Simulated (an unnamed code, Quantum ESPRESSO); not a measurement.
**HfO2 (Fm-3m): faulty phonon inputs**

Wanted: the program's answer to mistakes in the inputs for HfO2 (Fm-3m).

Calculated with Quantum ESPRESSO 7.5; DFT LDA, scalar-relativistic, plane waves, JTH PAW pseudopotentials.

### Step 1. Set-up

The structure is cubic, space group Fm-3m (No. 225). The conventional cell has a = 4.978 Å, b = 4.978 Å, c = 4.978 Å, α = 90.00°, β = 90.00°, γ = 90.00°. Nearest to Hf lie 8 O at 2.16 Å. Nearest to O lie 4 Hf at 2.16 Å. Farther neighbours and most contacts between anions are not listed.

### Step 2. Self-consistent run for the response

Perturbation theory inherits every error of the wavefunctions, so the threshold is set near the limit of the arithmetic. With a gap, occupations are fixed, which also allows the response to an electric field.

Contents of scf.in:

```
 &control
    calculation='scf',
    prefix='x',
    outdir='./tmp',
    pseudo_dir='./pseudo',
    tprnfor=.true.,
    tstress=.true.,
 /
 &system
    ibrav=2,
    celldm(1)=9.40755102,
    nat=3,
    ntyp=2,
    ecutwfc=50.0,
    ecutrho=250.0,
    occupations='fixed',
    nbnd=14,
 /
 &electrons
    conv_thr=1.0d-12,
    mixing_beta=0.7,
    electron_maxstep=100,
 /
ATOMIC_SPECIES
 Hf    178.4900  Hf.upf
 O      15.9990  O.upf
ATOMIC_POSITIONS crystal
 Hf     0.000000000   0.000000000   0.000000000
 O      0.750000000   0.750000000   0.750000000
 O      0.250000000   0.250000000   0.250000000
K_POINTS automatic
 8 8 8 0 0 0
```

On the command line:

```
$ OMP_NUM_THREADS=1 mpirun -n 4 pw.x -nk 4 -in scf.in > scf.out
```

The log of the run:

```text
[banners, grids, parts of the stress and lines that vanish by symmetry left out]
Program PWSCF v.7.5
     file Hf.upf: wavefunction(s)  5S 5P 6P 5D 0D renormalized
     file O.upf: wavefunction(s)  0S 2P 0P renormalized
[...]
kinetic-energy cutoff     =      50.0000  Ry
     charge density cutoff     =     250.0000  Ry
     scf convergence threshold =      1.0E-12
[...]
Exchange-correlation= SLA PW NOGX NOGC
                           (   1   4   0   0   0   0   0)
[...]
48 Sym. Ops., with inversion, found
[...]
number of k points=    29
[...]
End of self-consistent calculation
[...]
highest occupied, lowest unoccupied level (ev):    13.2690   16.9984
!    total energy              =    -760.20207545 Ry
[...]
convergence has been achieved in  19 iterations
[...]
atom    1 type  1   force =    -0.00000000   -0.00000000   -0.00000000
     atom    2 type  2   force =     0.00000000    0.00000000    0.00000000
     atom    3 type  2   force =     0.00000000    0.00000000    0.00000000
     Total force =     0.000000     Total SCF correction =     0.000000
[...]
total   stress  (Ry/bohr**3)                   (kbar)     P=        0.30
[...]
XML data file, charge density, pseudopotentials, collected wavefunctions

   JOB DONE.
```

Wall time 5.5 s (4 MPI ranks of Arm Neoverse V2, shared host); 22 s of CPU time.

Read from the output:

```yaml
volume_per_atom: 10.28 Å³
pressure: 0.03 GPa
gap_on_the_k_mesh: 3.729 eV
```

The cell stands at 0.03 GPa, close enough for phonons.

### Step 3. Linear response on the mesh

Linear response treats each wavevector in the unit cell, with no supercell; the 4×4×4 mesh fixes the range of the force constants to be had.

Contents of ph.in:

```
phonons
 &inputph
    prefix='x',
    outdir='./tmp',
    fildyn='x.dyn',
    tr2_ph=1.0d-18,
    epsil=.true.,
    ldisp=.true.,
    nq1=4,
    nq2=4,
    nq3=4,
 /
```

On the command line:

```
$ OMP_NUM_THREADS=1 mpirun -n 4 ph.x -nk 4 -in ph.in > ph.out
```

The log of the run:

```text
[banners, grids, parts of the stress and lines that vanish by symmetry left out]
[banner, memory and clock lines left out]
Program PHONON v.7.5

[...]
Exchange-correlation= PW
                           (   1   4   0   0   0   0   0)
[...]
(   8 q-points):
[...]
kinetic-energy cut-off    =      50.0000  Ry
     charge density cut-off    =     250.0000  Ry
     convergence threshold     =      1.0E-18
[...]
Exchange-correlation= PW
                           (   1   4   0   0   0   0   0)
[...]
q = (   0.0000000   0.0000000   0.0000000 )
     49 Sym.Ops. (with q -> -q+G )
     G cutoff =  560.4456  (  13851 G-vectors)     FFT grid: ( 36, 36, 36)
     G cutoff =  448.3565  (   9841 G-vectors)  smooth grid: ( 30, 30, 30)
     number of k points=    29
[...]
Mode symmetry, O_h (m-3m)  point group:
[...]
Dielectric constant
[...]
End of electric fields calculation
          Dielectric constant in cartesian axis
          (       5.303443564      -0.000000000      -0.000000000 )
          (      -0.000000000       5.303443564       0.000000000 )
          (      -0.000000000       0.000000000       5.303443564 )
          Effective charges (d Force / dE) in cartesian axis without acoustic sum rule applied (asr)
           atom    1  Hf    Mean Z*:        5.52898
      Ex  (        5.52898       -0.00000       -0.00000 )
      Ey  (       -0.00000        5.52898        0.00000 )
      Ez  (       -0.00000        0.00000        5.52898 )
           atom    2  O     Mean Z*:       -2.76527
      Ex  (       -2.76527       -0.00000        0.00000 )
      Ey  (       -0.00000       -2.76527        0.00000 )
      Ez  (       -0.00000        0.00000       -2.76527 )
           atom    3  O     Mean Z*:       -2.76527
      Ex  (       -2.76527       -0.00000       -0.00000 )
      Ey  (       -0.00000       -2.76527        0.00000 )
      Ez  (       -0.00000        0.00000       -2.76527 )
          Effective charges Sum: Mean:       -0.00157
[...]
Effective charges (d Force / dE) in cartesian axis with asr applied:
           atom    1  Hf    Mean Z*:        5.52950
[...]
atom    2  O     Mean Z*:       -2.76475
[...]
atom    3  O     Mean Z*:       -2.76475
[...]
Representation #   1 modes #   1   2   3
[...]
End of self-consistent calculation
     Convergence has been achieved
     Representation #   2 modes #   4   5   6
[...]
End of self-consistent calculation
     Convergence has been achieved
     Representation #   3 modes #   7   8   9
[...]
End of self-consistent calculation
     Convergence has been achieved
[...]
Dielectric constant in cartesian axis
          (       5.303443564      -0.000000000      -0.000000000 )
          (      -0.000000000       5.303443564       0.000000000 )
          (      -0.000000000       0.000000000       5.303443564 )
          Effective charges (d Force / dE) in cartesian axis without acoustic sum rule applied (asr)
           atom    1  Hf    Mean Z*:        5.52898
      Ex  (        5.52898       -0.00000       -0.00000 )
      Ey  (       -0.00000        5.52898        0.00000 )
      Ez  (       -0.00000        0.00000        5.52898 )
           atom    2  O     Mean Z*:       -2.76527
      Ex  (       -2.76527       -0.00000        0.00000 )
      Ey  (       -0.00000       -2.76527        0.00000 )
      Ez  (       -0.00000        0.00000       -2.76527 )
           atom    3  O     Mean Z*:       -2.76527
      Ex  (       -2.76527       -0.00000       -0.00000 )
      Ey  (       -0.00000       -2.76527        0.00000 )
      Ez  (       -0.00000        0.00000       -2.76527 )
          Effective charges Sum: Mean:       -0.00157
[...]
Effective charges (d Force / dE) in cartesian axis with asr applied:
           atom    1  Hf    Mean Z*:        5.52950
[...]
atom    2  O     Mean Z*:       -2.76475
[...]
atom    3  O     Mean Z*:       -2.76475
[...]
Effective charges (d P / du) in cartesian axis
[...]
q = (    0.000000000   0.000000000   0.000000000 )
[...]
freq (    1) =      -0.011711 [THz] =      -0.390653 [cm-1]
     freq (    2) =      -0.011711 [THz] =      -0.390653 [cm-1]
     freq (    3) =      -0.011711 [THz] =      -0.390653 [cm-1]
     freq (    4) =       8.021332 [THz] =     267.562835 [cm-1]
     freq (    5) =       8.021332 [THz] =     267.562835 [cm-1]
     freq (    6) =       8.021332 [THz] =     267.562835 [cm-1]
     freq (    7) =      18.239842 [THz] =     608.415639 [cm-1]
     freq (    8) =      18.239842 [THz] =     608.415639 [cm-1]
     freq (    9) =      18.239842 [THz] =     608.415639 [cm-1]
[...]
Mode symmetry, O_h (m-3m)  point group:
     freq (   1-   3) =         -0.4  [cm-1]   --> T_1u G_15  G_4- I
     freq (   4-   6) =        267.6  [cm-1]   --> T_1u G_15  G_4- I
     freq (   7-   9) =        608.4  [cm-1]   --> T_2g G_25' G_5+ R
[...]
Mode symmetry, C_3v (3m)   point group:
[...]
Representation #   1 mode #   1
[...]
End of self-consistent calculation
     Convergence has been achieved
     Representation #   2 mode #   2
[...]
Convergence has been achieved
     Representation #   3 mode #   3
[...]
Convergence has been achieved
     Representation #   4 modes #   4   5
[...]
Convergence has been achieved
     Representation #   5 modes #   6   7
[...]
Convergence has been achieved
     Representation #   6 modes #   8   9
[...]
Convergence has been achieved
[...]
q = (   -0.250000000   0.250000000  -0.250000000 )
[...]
freq (    1) =       2.512322 [THz] =      83.802040 [cm-1]
     freq (    2) =       2.512322 [THz] =      83.802040 [cm-1]
     freq (    3) =       4.633856 [THz] =     154.568802 [cm-1]
     freq (    4) =      10.423049 [THz] =     347.675497 [cm-1]
     freq (    5) =      10.423049 [THz] =     347.675497 [cm-1]
[...]
Mode symmetry, C_3v (3m)   point group:
     freq (   1-   2) =         83.8  [cm-1]   --> E    L_3
     freq (   3-   3) =        154.6  [cm-1]   --> A_1  L_1
     freq (   4-   5) =        347.7  [cm-1]   --> E    L_3
     freq (   6-   6) =        564.3  [cm-1]   --> A_1  L_1
     freq (   7-   8) =        583.3  [cm-1]   --> E    L_3
     freq (   9-   9) =        629.6  [cm-1]   --> A_1  L_1
[...]
Mode symmetry, D_3d (-3m)  point group:
[...]
Representation #   1 mode #   1
[...]
Convergence has been achieved
     Representation #   2 modes #   2   3
[...]
Convergence has been achieved
[...]
Convergence has been achieved
[...]
Convergence has been achieved
[...]
Convergence has been achieved
[...]
q = (    0.500000000  -0.500000000   0.500000000 )
[...]
Mode symmetry, D_3d (-3m)  point group:
     freq (   1-   2) =         98.6  [cm-1]   --> E_u  L_3'
     freq (   3-   3) =        206.7  [cm-1]   --> A_2u L_2'
     freq (   4-   5) =        429.5  [cm-1]   --> E_u  L_3'
     freq (   6-   6) =        524.9  [cm-1]   --> A_2u L_2'
     freq (   7-   8) =        542.4  [cm-1]   --> E_g  L_3
     freq (   9-   9) =        612.3  [cm-1]   --> A_1g L_1
[...]
Mode symmetry, C_4v (4mm)  point group:
[...]
q = (    0.000000000   0.500000000   0.000000000 )
[...]
Mode symmetry, C_4v (4mm)  point group:
     freq (   1-   2) =         82.6  [cm-1]   --> E    G_5 D_5
     freq (   3-   3) =        204.7  [cm-1]   --> A_1  G_1 D_1
     freq (   4-   5) =        281.0  [cm-1]   --> E    G_5 D_5
     freq (   6-   6) =        459.2  [cm-1]   --> B_2  G_4 D_2'
     freq (   7-   8) =        602.6  [cm-1]   --> E    G_5 D_5
     freq (   9-   9) =        679.4  [cm-1]   --> A_1  G_1 D_1
[...]
Mode symmetry, C_s (m)     point group:
[...]
q = (    0.750000000  -0.250000000   0.750000000 )
[...]
Mode symmetry, C_s (m)     point group:
     freq (   1-   1) =        103.5  [cm-1]   --> A''
     freq (   2-   2) =        137.9  [cm-1]   --> A'
     freq (   3-   3) =        204.8  [cm-1]   --> A'
     freq (   4-   4) =        291.0  [cm-1]   --> A'
     freq (   5-   5) =        367.9  [cm-1]   --> A'
     freq (   6-   6) =        377.2  [cm-1]   --> A''
     freq (   7-   7) =        570.2  [cm-1]   --> A''
     freq (   8-   8) =        594.9  [cm-1]   --> A'
     freq (   9-   9) =        681.4  [cm-1]   --> A'
[...]
Mode symmetry, C_2v (mm2)  point group:
[...]
q = (    0.500000000   0.000000000   0.500000000 )
[...]
Mode symmetry, C_2v (mm2)  point group:
     freq (   1-   1) =        100.1  [cm-1]   --> B_1  D_3  S_3
     freq (   2-   2) =        128.1  [cm-1]   --> B_2  D_4  S_4
     freq (   3-   3) =        200.5  [cm-1]   --> A_1  D_1  S_1
     freq (   4-   4) =        251.0  [cm-1]   --> B_2  D_4  S_4
     freq (   5-   5) =        449.6  [cm-1]   --> B_2  D_4  S_4
     freq (   6-   6) =        481.5  [cm-1]   --> B_1  D_3  S_3
     freq (   7-   7) =        504.9  [cm-1]   --> A_2  D_2  S_2
     freq (   8-   8) =        610.4  [cm-1]   --> A_1  D_1  S_1
     freq (   9-   9) =        655.7  [cm-1]   --> A_1  D_1  S_1
[...]
Mode symmetry, D_4h(4/mmm) point group:
[...]
Convergence has been achieved
[...]
q = (    0.000000000  -1.000000000   0.000000000 )
[...]
freq (    8) =      17.632304 [THz] =     588.150363 [cm-1]
     freq (    9) =      21.529768 [THz] =     718.155743 [cm-1]
[...]
Mode symmetry, D_4h(4/mmm) point group:
     freq (   1-   1) =       -202.0  [cm-1]   --> B_1u X_2' M_2'
     freq (   2-   3) =        109.4  [cm-1]   --> E_u  X_5' M_5'
     freq (   4-   4) =        264.0  [cm-1]   --> A_2u X_4' M_4'
     freq (   5-   6) =        334.2  [cm-1]   --> E_g  X_5  M_5
     freq (   7-   8) =        588.2  [cm-1]   --> E_u  X_5' M_5'
     freq (   9-   9) =        718.2  [cm-1]   --> A_1g X_1  M_1
[...]
Mode symmetry, D_2d (-42m) point group:
[...]
Convergence has been achieved
[...]
Convergence has been achieved
[...]
Convergence has been achieved
     Representation #   4 mode #   4
[...]
Convergence has been achieved
     Representation #   5 mode #   5
[...]
Convergence has been achieved
     Representation #   6 modes #   6   7
[...]
End of self-consistent calculation
     Convergence has been achieved
     Representation #   7 modes #   8   9
[...]
End of self-consistent calculation
     Convergence has been achieved
[...]
q = (   -0.500000000  -1.000000000   0.000000000 )
[...]
freq (    1) =       3.022054 [THz] =     100.804875 [cm-1]
     freq (    2) =       3.402744 [THz] =     113.503314 [cm-1]
     freq (    3) =       5.876537 [THz] =     196.020168 [cm-1]
     freq (    4) =       5.876537 [THz] =     196.020168 [cm-1]
[...]
freq (    8) =      18.860862 [THz] =     629.130648 [cm-1]
     freq (    9) =      20.716806 [THz] =     691.038254 [cm-1]
[...]
Mode symmetry, D_2d (-42m) point group:
     freq (   1-   1) =        100.8  [cm-1]   --> A_2  X_4  W_2'
     freq (   2-   2) =        113.5  [cm-1]   --> B_2  X_3  W_2
     freq (   3-   4) =        196.0  [cm-1]   --> E    X_5  W_3
     freq (   5-   5) =        267.5  [cm-1]   --> B_1  X_2  W_1'
     freq (   6-   7) =        489.9  [cm-1]   --> E    X_5  W_3
     freq (   8-   8) =        629.1  [cm-1]   --> B_2  X_3  W_2
     freq (   9-   9) =        691.0  [cm-1]   --> A_1  X_1  W_1
```

Elapsed: 38 min, on 4 MPI ranks.

Read from the output:

```yaml
miss_of_the_charge_sum_rule: 0.001560 e
largest_acoustic_frequency_at_the_zone_centre_before_the_sum_rule: -0.39 cm⁻¹
highest_optical_zone_centre_mode_no_lo_to_term: 608.4 cm⁻¹
lowest_optical_zone_centre_mode: 267.6 cm⁻¹
mean_high_frequency_dielectric_constant: 5.303
largest_born_charge_in_size_third_of_the_trace: 5.529 e
lowest_mode_on_the_q_mesh_acoustic_ones_at_the_zone_centre_apart: -202.0 cm⁻¹
```

Frequencies (cm⁻¹) at each irreducible wavevector; negative means imaginary. Frequencies by wavevector:

| q (fractions) | star | mode 1 | mode 2 | mode 3 | mode 4 | mode 5 | mode 6 | mode 7 | mode 8 | mode 9 |
| --- | --- | --- | --- | --- | --- | --- | --- | --- | --- | --- |
| 0 0 0 | 1 | -0.39 | -0.39 | -0.39 | 267.6 | 267.6 | 267.6 | 608.4 | 608.4 | 608.4 |
| 0 0 0.25 | 8 | 83.8 | 83.8 | 154.6 | 347.7 | 347.7 | 564.3 | 583.2 | 583.2 | 629.6 |
| 0 0 -0.5 | 4 | 98.62 | 98.62 | 206.7 | 429.5 | 429.5 | 524.9 | 542.4 | 542.4 | 612.3 |
| 0 0.25 0.25 | 6 | 82.56 | 82.56 | 204.7 | 281 | 281 | 459.2 | 602.6 | 602.6 | 679.4 |
| 0 0.25 -0.5 | 24 | 103.5 | 137.9 | 204.8 | 291 | 367.9 | 377.2 | 570.2 | 594.9 | 681.4 |
| 0 0.25 -0.25 | 12 | 100.1 | 128.1 | 200.5 | 251 | 449.6 | 481.5 | 504.9 | 610.4 | 655.7 |
| 0 -0.5 -0.5 | 3 | -202 | 109.5 | 109.5 | 264 | 334.2 | 334.2 | 588.1 | 588.1 | 718.2 |
| 0.25 -0.5 -0.25 | 6 | 100.8 | 113.5 | 196 | 196 | 267.5 | 489.9 | 489.9 | 629.1 | 691 |

Born charge (rows field, columns displacement), before the sum rule (e), principal values of the symmetric part by kind of site:

| atom | atoms with these values | low | middle | high | mean |
| --- | --- | --- | --- | --- | --- |
| Hf1 | 1 | 5.53 | 5.53 | 5.53 | 5.53 |
| O2 | 2 | -2.77 | -2.77 | -2.77 | -2.77 |

In full for Hf1:

```
5.53 0.00 0.00
0.00 5.53 0.00
0.00 0.00 5.53
```

High-frequency dielectric tensor:

```
5.30 0.00 0.00
0.00 5.30 0.00
0.00 0.00 5.30
```

The acoustic modes at Γ come out as far as 0.4 cm⁻¹ from zero, where they should vanish, a small numerical error; the Born charges miss their sum rule by 0.0016 e, which is good.

### Step 4. Self-consistent run for the response: a cutoff far too low

A fault is put into the input on purpose.

scf.in, as its differences from that of step 2:

```diff
@@ -13,4 +13,4 @@
     ntyp=2,
-    ecutwfc=50.0,
-    ecutrho=250.0,
+    ecutwfc=10.0,
+    ecutrho=50.0,
     occupations='fixed',
@@ -19,5 +19,5 @@
  &electrons
-    conv_thr=1.0d-12,
+    conv_thr=1.0d-10,
     mixing_beta=0.7,
-    electron_maxstep=100,
+    electron_maxstep=60,
  /
```

On the command line:

```
$ OMP_NUM_THREADS=1 mpirun -n 4 pw.x -nk 4 -in scf.in > scf.out
```

The log of the run:

```text
[banners, grids, parts of the stress and lines that vanish by symmetry left out]
[banner, memory and clock lines left out]
Program PWSCF v.7.5

[...]
kinetic-energy cutoff     =      10.0000  Ry
     charge density cutoff     =      50.0000  Ry
     scf convergence threshold =      1.0E-10
[...]
Exchange-correlation= SLA PW NOGX NOGC
                           (   1   4   0   0   0   0   0)
[...]
48 Sym. Ops., with inversion, found
[...]
number of k points=    29
[...]
End of self-consistent calculation
[...]
highest occupied, lowest unoccupied level (ev):    15.5861   18.1951
!    total energy              =    -754.71059641 Ry
[...]
convergence has been achieved in   9 iterations
[...]
atom    1 type  1   force =    -0.00000000   -0.00000000    0.00000000
     atom    2 type  2   force =    -0.00000000   -0.00000000    0.00000000
     atom    3 type  2   force =     0.00000000    0.00000000   -0.00000000
     Total force =     0.000000     Total SCF correction =     0.000000
[...]
total   stress  (Ry/bohr**3)                   (kbar)     P=    -4591.97
[...]
XML data file, charge density, pseudopotentials, collected wavefunctions
```

Wall time 1.2 s (4 MPI ranks).

The run ended normally, but on settings that are not sound.

The fault: a cutoff far too low; the pressure is -459.2 GPa against 0.03 GPa in the sound run.

The basis can't describe the potentials; the cutoff belongs at or above the value recommended for the files.

(Part 1 of 2 ends here.)

[Host names and launcher messages were left out of these logs when they were recorded.]

[Logs are printed without paths, hosts, clocks, repeated set-up lines and the standing remarks that a program may print on its own settings, such as how far it seeks lower states.]

[Hosts, paths, dates, database ids (printed as entryN), source tags and the programs' standing remarks are cut or masked in the printed files.]
